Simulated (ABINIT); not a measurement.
**ZrSe2 (P-3m1): changed settings of a GW run in ABINIT**

What do changed inputs do to GW on ZrSe2 (P-3m1)?

Main program and level: ABINIT 10.8.3; PBE and many-body steps on it, plane waves.

## 1. The structure

The structure is trigonal, space group P-3m1 (No. 164). Conventional cell: a = 3.766 Å, b = 3.766 Å, c = 6.150 Å, α = 90.00°, β = 90.00°, γ = 120.00°. Zr has 6 Se at 2.69 Å nearest. Nearest to Se lie 3 Zr at 2.69 Å. Farther neighbours and most contacts between anions are not listed.

 The runs that relaxed it are not among those shown.

## 2. Screening, 3×3×2 mesh, 101 bands, screening to 108.8 eV

This step: ABINIT 10.8.3; RPA screening on PBE, plane waves, norm-conserving pseudopotentials.

The RPA dielectric matrix is built and inverted for each q.

Input file run.abi:

```
acell 3*1.0 Angstrom
rprim 
  3.766000190149 -0.000000044124 0.000000000000
  -1.883000056862 3.261451857388 0.000000000000
  0.000000000000 0.000000000000 6.150000000000
ntypat 2
znucl 40 34
natom 3
typat 1 2 2
xred 
  -0.000000000000 -0.000000000000 0.000000000000
  0.666666666667 0.333333333333 0.741954180108
  0.333333333333 0.666666666667 0.258045819892
pp_dirpath "pseudos"
pseudos "Zr.upf, Se.upf"
ecut 48
ngkpt 3 3 2
nshiftk 1
shiftk 0 0 0
kptopt 1
chksymbreak 0
istwfk *1
occopt 1
irdwfk 1
optdriver 3
nband 101
ecuteps 4
inclvkb 2
awtr 1
symchi 1
indata_prefix "in"
outdata_prefix "out"
tmpdata_prefix "tmp"
```

Run with:

```console
OMP_NUM_THREADS=1 mpirun -n 8 abinit run.abi > log
```

Output:

```text
.Version 10.8.3 of ABINIT. v10.8.2 released Aug 2026.

 Symmetries : space group P-3 m 1 (#164); Bravais hP (primitive hexag.)
[... echo of the input left out ...]
== DATASET  1 ==================================================================
-   mpi_nproc: 8, omp_nthreads: 1 (-1 if OMP is not activated)

--- !DatasetInfo
iteration_state: {dtset: 1, }
dimensions: {natom: 3, nkpt: 6, mband: 101, nsppol: 1, nspinor: 1, nspden: 1, mpw: 8104, }
cutoff_energies: {ecut:  48.0, pawecutdg:  -1.0, }
electrons: {nelect:   6.00000000E+01, charge:   0.00000000E+00, occopt:   1.00000000E+00, tsmear:   1.00000000E-02, }

 SCREENING: Calculation of the susceptibility and dielectric matrices

 Based on a program developped by R.W. Godby, V. Olevano, G. Onida, and L. Reining.
 Incorporated in ABINIT by V. Olevano, G.-M. Rignanese, and M. Torrent.
.Using double precision arithmetic ; gwpc =  8

[... cell and pseudopotentials left out ...]
--------------------------------------------------------------------------------

 ==== K-mesh for the wavefunctions ====
 Number of points in the irreducible wedge :     6
[... list of points left out ...]
 Together with 12 symmetry operations and time-reversal symmetry
 yields    18 points in the full Brillouin Zone.

 ==== Q-mesh for the screening function ====
 Number of points in the irreducible wedge :     6
[... list of points left out ...]
 Together with 12 symmetry operations and time-reversal symmetry
 yields    18 points in the full Brillouin Zone.

 setmesh: FFT mesh size selected  =    25x   25x   48
          total number of points  =        30000

 vcoul_init : cutoff-mode = AUXILIARY_FUNCTION
 q-points for optical limit:   1
     1)      0.000010    0.000020    0.000030

- screening: taking advantage of time-reversal symmetry
- Maximum band index for partially occupied states nbvw = 30
- Remaining bands to be divided among processors   nbcw = 71
- Number of bands treated by each node ~8

 Number of electrons calculated from density =   60.0000; Expected =   60.0000
 average of density, n =  0.117703
 r_s =    1.2658
 omega_plasma =   33.0940 [eV]

 calculating chi0 at frequencies [eV] :
  1    0.000000E+00    0.000000E+00
  2    0.000000E+00    3.309403E+01

--------------------------------------------------------------------------------
  q-point number  1        q = ( 0.000000, 0.000000, 0.000000) [r.l.u.]
--------------------------------------------------------------------------------
[... chi0 elements left out ...]
 For q-point:  0.000010 0.000020 0.000030
  dielectric constant =  33.2205
  dielectric constant without local fields =  38.3828

  Average fulfillment of the sum rule on Im[epsilon] for q-point    1 :     35.45  [%]
[... wings left out ...]
  q-point number  2        q = ( 0.333333, 0.000000, 0.000000) [r.l.u.]
--------------------------------------------------------------------------------
[... chi0 elements left out ...]
  Average fulfillment of the sum rule on Im[epsilon] for q-point    2 :     38.01  [%]

 [... 4 further q-points ...]
```

Run time: 9.2 s. Hardware: 8 MPI ranks of AMD EPYC 9R45, shared host; peak memory 1.9 GiB.

Numbers from this step:

* ε∞ with local fields, on this mesh, along the program's q direction: 33.22
* the same without local fields: 38.38
* plasma frequency: 33.09 eV
* plane waves in the screening matrix: 197

Local fields lower ε∞ by 13 %. On a Γ-centred mesh this coarse the value itself is usually too large, while a short band sum pulls it down.

## 3. Base

The self-energy is evaluated for the states that the input lists, and the levels follow from it, in one-shot runs by the linearised quasiparticle equation.

This step: G0W0 on PBE, plane waves, norm-conserving pseudopotentials.

run.abi, as its differences from that of step 2:

```diff
@@ -24,8 +24,17 @@
 irdwfk 1
-optdriver 3
+optdriver 4
 nband 101
+gwcalctyp 0
+ecutsigx 48
+symsigma 1
+nkptgw 2
+kptgw 
+  0.0000000000 0.0000000000 0.0000000000
+  0.3333333333 0.0000000000 0.5000000000
+bdgw 
+  28 32
+  29 32
 ecuteps 4
-inclvkb 2
-awtr 1
-symchi 1
+irdscr 1
+ppmodel 1
 indata_prefix "in"
```

Output:

```text
.Version 10.8.3 of ABINIT. v10.8.2 released Aug 2026.

 Symmetries : space group P-3 m 1 (#164); Bravais hP (primitive hexag.)
[... echo of the input left out ...]
== DATASET  1 ==================================================================
-   mpi_nproc: 8, omp_nthreads: 1 (-1 if OMP is not activated)

--- !DatasetInfo
iteration_state: {dtset: 1, }
dimensions: {natom: 3, nkpt: 6, mband: 101, nsppol: 1, nspinor: 1, nspden: 1, mpw: 8104, }
cutoff_energies: {ecut:  48.0, pawecutdg:  -1.0, }
electrons: {nelect:   6.00000000E+01, charge:   0.00000000E+00, occopt:   1.00000000E+00, tsmear:   1.00000000E-02, }

 SIGMA: Calculation of the GW corrections

 Based on a program developped by R.W. Godby, V. Olevano, G. Onida, and L. Reining.
 Incorporated in ABINIT by V. Olevano, G.-M. Rignanese, and M. Torrent.
.Using double precision arithmetic ; gwpc =  8

[... cell and pseudopotentials left out ...]
--------------------------------------------------------------------------------

 ==== K-mesh for the wavefunctions ====
 Number of points in the irreducible wedge :     6
[... list of points left out ...]
 Together with 12 symmetry operations and time-reversal symmetry
 yields    18 points in the full Brillouin Zone.

 ==== Q-mesh for screening function ====
 Number of points in the irreducible wedge :     6
[... list of points left out ...]
 Together with 12 symmetry operations and time-reversal symmetry
 yields    18 points in the full Brillouin Zone.

 vcoul_init : cutoff-mode = AUXILIARY_FUNCTION
 q-points for optical limit:   1
     1)      0.000010    0.000020    0.000030
 setmesh: FFT mesh size selected  =    40x   40x   75
          total number of points  =       120000

 Number of electrons calculated from density =   60.0000; Expected =   60.0000
 average of density, n =  0.117703
 r_s =    1.2658
 omega_plasma =   33.0940 [eV]

 === KS Band Gaps ===
  >>>> For spin  1
   Minimum direct gap =   1.0233 [eV], located at k-point      :   0.0000  0.0000  0.0000
   Fundamental gap    =   0.4749 [eV], Top of valence bands at :   0.0000  0.0000  0.0000
                                       Bottom of conduction at :   0.3333  0.0000  0.5000
 SIGMA fundamental parameters:
 PLASMON POLE MODEL  1
 number of plane-waves for SigmaX                 8101
 number of plane-waves for SigmaC and W            197
 number of plane-waves for wavefunctions          8101
 number of bands                                   101
 number of independent spin polarizations            1
 number of spinorial components                      1
 number of k-points in IBZ                           6
 number of q-points in IBZ                           6
 number of symmetry operations                      12
 number of k-points in BZ                           18
 number of q-points in BZ                           18
 number of frequencies for dSigma/dE                 9
 frequency step for dSigma/dE [eV]                0.25
 number of omega for Sigma on real axis              0
 max omega for Sigma on real axis  [eV]           0.00
 zcut for avoiding poles [eV]                     0.10

 EPSILON^-1 parameters (SCR file):
 dimension of the eps^-1 matrix on file            197
 dimension of the eps^-1 matrix used               197
 number of plane-waves for wavefunctions          8101
 number of bands                                   101
 number of q-points in IBZ                           6
 number of frequencies                               2
 number of real frequencies                          1
 number of imag frequencies                          1

 matrix elements of self-energy operator (all in [eV])

 Perturbative Calculation

--- !SelfEnergy_ee
iteration_state: {dtset: 1, }
kpoint     : [   0.000,    0.000,    0.000, ]
spin       : 1
KS_gap     :    1.023
QP_gap     :    1.738
Delta_QP_KS:    0.715
data: !SigmaeeData |
     Band     E0 <VxcDFT>   SigX SigC(E0)      Z dSigC/dE  Sig(E)    E-E0       E
       28   6.240 -14.863 -16.832   2.078   0.793  -0.261 -14.777   0.086   6.326
       29   6.240 -14.863 -16.832   2.078   0.793  -0.261 -14.777   0.086   6.326
       30   6.273 -14.739 -16.460   1.885   0.793  -0.260 -14.608   0.131   6.403
       31   7.296 -13.994  -8.255  -4.666   0.788  -0.269 -13.148   0.845   8.141
       32   7.296 -13.994  -8.255  -4.666   0.788  -0.269 -13.148   0.845   8.141

--- !SelfEnergy_ee
iteration_state: {dtset: 1, }
kpoint     : [   0.333,    0.000,    0.500, ]
spin       : 1
KS_gap     :    1.573
QP_gap     :    2.233
Delta_QP_KS:    0.660
data: !SigmaeeData |
     Band     E0 <VxcDFT>   SigX SigC(E0)      Z dSigC/dE  Sig(E)    E-E0       E
       29   5.056 -13.810 -15.995   2.156   0.790  -0.265 -13.833  -0.023   5.033
       30   5.174 -14.126 -16.237   2.100   0.791  -0.265 -14.135  -0.009   5.165
       31   6.748 -13.119  -8.209  -4.088   0.793  -0.261 -12.467   0.651   7.399
       32   8.670 -14.961  -8.756  -4.986   0.779  -0.283 -14.011   0.950   9.620

== END DATASET(S) ==============================================================
================================================================================

 -outvars: echo values of variables after computation  --------
           etotal      0.0000000000E+00
            nband         101
             nkpt           6
          spgroup         164
 [... the other variables as echoed above ...]

 Calculation completed.
```

The job ended after 4.6 s (8 MPI ranks; peak memory 1.6 GiB; 35 s of CPU time).

This step gave:

```yaml
g0w0_gap_on_the_points_computed: 0.9960 eV
starting_gap_on_the_mesh: 0.4748 eV
k_of_the_valence_top: 0, 0, 0
k_of_the_conduction_bottom: 0.3333, 0, 0.5
z_at_the_valence_top: 0.793
z_at_the_conduction_bottom: 0.793
least_direct_g0w0_gap_on_the_computed_points: 1.738 eV
```

The gap on the mesh goes from 0.47 eV to 1.00 eV, a correction of +0.52 eV.

## 4. No symmetry in the self-energy

run.abi, as its differences from that of step 3:

```diff
@@ -28,3 +28,3 @@
 ecutsigx 48
-symsigma 1
+symsigma 0
 nkptgw 2
```

Output:

```text
.Version 10.8.3 of ABINIT. v10.8.2 released Aug 2026.

 Symmetries : space group P-3 m 1 (#164); Bravais hP (primitive hexag.)
[... echo of the input left out ...]
== DATASET  1 ==================================================================
-   mpi_nproc: 8, omp_nthreads: 1 (-1 if OMP is not activated)

--- !DatasetInfo
iteration_state: {dtset: 1, }
dimensions: {natom: 3, nkpt: 6, mband: 101, nsppol: 1, nspinor: 1, nspden: 1, mpw: 8104, }
cutoff_energies: {ecut:  48.0, pawecutdg:  -1.0, }
electrons: {nelect:   6.00000000E+01, charge:   0.00000000E+00, occopt:   1.00000000E+00, tsmear:   1.00000000E-02, }

 SIGMA: Calculation of the GW corrections

 Based on a program developped by R.W. Godby, V. Olevano, G. Onida, and L. Reining.
 Incorporated in ABINIT by V. Olevano, G.-M. Rignanese, and M. Torrent.
.Using double precision arithmetic ; gwpc =  8

[... cell and pseudopotentials left out ...]
--------------------------------------------------------------------------------

 ==== K-mesh for the wavefunctions ====
 Number of points in the irreducible wedge :     6
[... list of points left out ...]
 Together with 12 symmetry operations and time-reversal symmetry
 yields    18 points in the full Brillouin Zone.

 ==== Q-mesh for screening function ====
 Number of points in the irreducible wedge :     6
[... list of points left out ...]
 Together with 12 symmetry operations and time-reversal symmetry
 yields    18 points in the full Brillouin Zone.

 vcoul_init : cutoff-mode = AUXILIARY_FUNCTION
 q-points for optical limit:   1
     1)      0.000010    0.000020    0.000030
 setmesh: FFT mesh size selected  =    40x   40x   75
          total number of points  =       120000

 Number of electrons calculated from density =   60.0000; Expected =   60.0000
[...]
number of omega for Sigma on real axis              0
 max omega for Sigma on real axis  [eV]           0.00
 zcut for avoiding poles [eV]                     0.10

 EPSILON^-1 parameters (SCR file):
 dimension of the eps^-1 matrix on file            197
 dimension of the eps^-1 matrix used               197
 number of plane-waves for wavefunctions          8101
 number of bands                                   101
 number of q-points in IBZ                           6
 number of frequencies                               2
 number of real frequencies                          1
 number of imag frequencies                          1

 matrix elements of self-energy operator (all in [eV])

 Perturbative Calculation

--- !SelfEnergy_ee
iteration_state: {dtset: 1, }
kpoint     : [   0.000,    0.000,    0.000, ]
spin       : 1
KS_gap     :    1.023
QP_gap     :    1.738
Delta_QP_KS:    0.715
data: !SigmaeeData |
     Band     E0 <VxcDFT>   SigX SigC(E0)      Z dSigC/dE  Sig(E)    E-E0       E
       28   6.240 -14.863 -16.833   2.079   0.793  -0.261 -14.776   0.087   6.326
       29   6.240 -14.863 -16.832   2.077   0.793  -0.261 -14.778   0.085   6.325
       30   6.273 -14.739 -16.460   1.885   0.793  -0.260 -14.608   0.131   6.403
[...]
--- !SelfEnergy_ee
iteration_state: {dtset: 1, }
kpoint     : [   0.333,    0.000,    0.500, ]
spin       : 1
KS_gap     :    1.573
QP_gap     :    2.234
Delta_QP_KS:    0.661
data: !SigmaeeData |
     Band     E0 <VxcDFT>   SigX SigC(E0)      Z dSigC/dE  Sig(E)    E-E0       E
[...]
31   6.748 -13.119  -8.209  -4.088   0.793  -0.261 -12.467   0.651   7.399
       32   8.670 -14.961  -8.756  -4.986   0.779  -0.283 -14.011   0.950   9.620

== END DATASET(S) ==============================================================
================================================================================

 -outvars: echo values of variables after computation  --------
           etotal      0.0000000000E+00
            nband         101
             nkpt           6
          spgroup         164
 [... the other variables as echoed above ...]

 Calculation completed.
```

It took 6.7 s on 8 MPI ranks; peak memory 1.5 GiB.

This step gave:

```yaml
g0w0_gap_on_the_points_computed: 0.9960 eV
starting_gap_on_the_mesh: 0.4748 eV
k_of_the_valence_top: 0, 0, 0
k_of_the_conduction_bottom: 0.3333, 0, 0.5
z_at_the_valence_top: 0.793
z_at_the_conduction_bottom: 0.793
least_direct_g0w0_gap_on_the_computed_points: 1.738 eV
```

Against G0W0 in ABINIT (3×3×2 mesh, 101 bands, screening to 108.8 eV, Godby-Needs plasmon pole), the gap moves by +0.000 eV.

## 5. Broadening of the poles

run.abi, as its differences from that of step 4:

```diff
@@ -28,3 +28,3 @@
 ecutsigx 48
-symsigma 0
+symsigma 1
 nkptgw 2
@@ -39,2 +39,3 @@
 ppmodel 1
+zcut 1.0 eV
 indata_prefix "in"
```

Output:

```text
.Version 10.8.3 of ABINIT. v10.8.2 released Aug 2026.

 Symmetries : space group P-3 m 1 (#164); Bravais hP (primitive hexag.)
[... echo of the input left out ...]
== DATASET  1 ==================================================================
-   mpi_nproc: 8, omp_nthreads: 1 (-1 if OMP is not activated)

--- !DatasetInfo
iteration_state: {dtset: 1, }
dimensions: {natom: 3, nkpt: 6, mband: 101, nsppol: 1, nspinor: 1, nspden: 1, mpw: 8104, }
cutoff_energies: {ecut:  48.0, pawecutdg:  -1.0, }
[...]
Band     E0 <VxcDFT>   SigX SigC(E0)      Z dSigC/dE  Sig(E)    E-E0       E
[...]
31   6.748 -13.119  -8.209  -4.088   0.793  -0.261 -12.467   0.651   7.399
       32   8.670 -14.961  -8.756  -4.987   0.779  -0.283 -14.012   0.949   9.619

== END DATASET(S) ==============================================================
================================================================================

 -outvars: echo values of variables after computation  --------
           etotal      0.0000000000E+00
            nband         101
             nkpt           6
          spgroup         164
 [... the other variables as echoed above ...]

 Calculation completed.
```

The job ended after 4.6 s (8 MPI ranks; peak memory 1.6 GiB; 35 s of CPU time).

This step gave:

* G0W0 gap on the points computed: 0.9960 eV
* starting gap on the mesh: 0.4748 eV
* k of the valence top: 0, 0, 0
* k of the conduction bottom: 0.3333, 0, 0.5
* least direct G0W0 gap on the computed points: 1.739 eV

Against G0W0 in ABINIT (3×3×2 mesh, 101 bands, screening to 108.8 eV, Godby-Needs plasmon pole), the gap moves by +0.000 eV.

[end of part 1 of 3]

[Paths, hosts, dates, memory and timing lines, banners, echoed tables and standing remarks are left out of the program output.]

[Logs are printed without paths, hosts, clocks, repeated set-up lines and the standing remarks that a program may print on its own settings, such as how far it seeks lower states.]

[Runs of the session that timed out or met a known fault of the program may be left out.]

[Hosts, paths, dates, database ids (printed as entryN), source tags and the programs' standing remarks are cut or masked in the printed files.]

[G0W0 gaps are taken among the corrected bands and points alone; a level outside them can change the order at an edge.]

[Where the unnamed code stands beside ABINIT at settings called matched, ABINIT's density can come from a denser mesh and the files from another edition; pairs whose starting gaps differed by over 0.03 eV were left out, so agreement reads better than it is.]
